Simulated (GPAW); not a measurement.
BaTiO3 (Pm-3m), treated twice.

```xyz
5
Lattice="4.0060 0.0000 0.0000 0.0000 4.0060 0.0000 0.0000 0.0000 4.0060" Properties=species:S:1:pos:R:3 pbc="T T T"
Ba    2.0030    2.0030    2.0030
Ti    0.0000    0.0000    0.0000
O     2.0030    0.0000    0.0000
O     0.0000    2.0030    0.0000
O     0.0000    0.0000    2.0030
```

The cell and positions come from the Crystallography Open Database and are kept as given unless a step says otherwise. Spin-orbit coupling is left out unless a run names it.

The first (GPAW, G0W0 on PBE, PAW, 4×4×4 mesh, 444 bands, screening to 210 eV, Godby-Needs plasmon pole) moved the gap on the mesh from 1.78 eV to 3.58 eV.

What gap does the second give (GPAW, one-shot HSE06 on PBE, PAW, 4×4×4 mesh, static)?

4.13 eV, that is +0.55 eV from the first. A hybrid holds a fixed share of exchange, and no screening is computed.

The 4×4×4 mesh is coarse for this cell, which bears on the long-range parts of exchange and screening.

Measured cost of this study's runs, whether or not they are used above (GPAW, BaTiO3, 5 atoms, cutoff 600 eV), all on 4 MPI ranks of AMD EPYC 9R45 (Zen 5), shared host:

| run | level | k-mesh | bands | screening cutoff | frequencies | wall time |
| --- | --- | --- | --- | --- | --- | --- |
| SCF | PBE | 6×6×6 | – | – | – | 6.9 s |
| states at fixed density | PBE | 4×4×4 | 965 | – | – | 21 s |
| G0W0 | PBE | 4×4×4 | 444 | 210 eV | plasmon pole | 5.6 min |
| hybrid levels | HSE06 on PBE | 4×4×4 | – | – | – | 4.1 s |

Each time is that of one step. Some steps read the files of earlier runs, which need not all be listed here.

[Paths, hosts, dates, memory and timing lines, banners, echoed tables and standing remarks are left out of the program output.]

[Logs are printed without paths, hosts, clocks, repeated set-up lines and the standing remarks that a program may print on its own settings, such as how far it seeks lower states.]

[Runs of the session that timed out or met a known fault of the program may be left out.]

[Hosts, paths, dates, database ids (printed as entryN), source tags and the programs' standing remarks are cut or masked in the printed files.]
